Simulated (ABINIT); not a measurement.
Planning a run of ABINIT 10.8.3 on WO3 (Pm-3m). The input:

```
acell 3*1.0 Angstrom
rprim 
  3.806204750000 0.000000000000 0.000000000000
  0.000000000000 3.806204750000 0.000000000000
  0.000000000000 0.000000000000 3.806204750000
ntypat 2
znucl 74 8
natom 4
typat 1 2 2 2
xred 
  0.000000000000 0.000000000000 0.000000000000
  0.000000000000 0.000000000000 0.500000000000
  0.000000000000 0.500000000000 0.000000000000
  0.500000000000 0.000000000000 0.000000000000
pp_dirpath "pseudos"
pseudos "W.upf, O.upf"
ecut 36
ngkpt 6 6 6
nshiftk 1
shiftk 0 0 0
kptopt 1
chksymbreak 0
nband 22
occopt 1
tolvrs 1e-10
nstep 60
prtwf 0
indata_prefix "in"
outdata_prefix "out"
tmpdata_prefix "tmp"
```

```sh
OMP_NUM_THREADS=1 mpirun -n 4 abinit run.abi > log
```

Question: How long will it take on 4 MPI ranks of Arm Neoverse V2, shared host, and how much memory?

It took 18 s; on shared hardware allow 8.9 s to 36 s. Peak host memory was 0.31 GiB.

[Paths, hosts, dates, memory and timing lines, banners, echoed tables and standing remarks are left out of the program output.]

[Logs are printed without paths, hosts, clocks, repeated set-up lines and the standing remarks that a program may print on its own settings, such as how far it seeks lower states.]

[Runs of the session that timed out or met a known fault of the program may be left out.]

[Hosts, paths, dates, database ids (printed as entryN), source tags and the programs' standing remarks are cut or masked in the printed files.]

[G0W0 gaps are taken among the corrected bands and points alone; a level outside them can change the order at an edge.]

[Where the unnamed code stands beside ABINIT at settings called matched, ABINIT's density can come from a denser mesh and the files from another edition; pairs whose starting gaps differed by over 0.03 eV were left out, so agreement reads better than it is.]
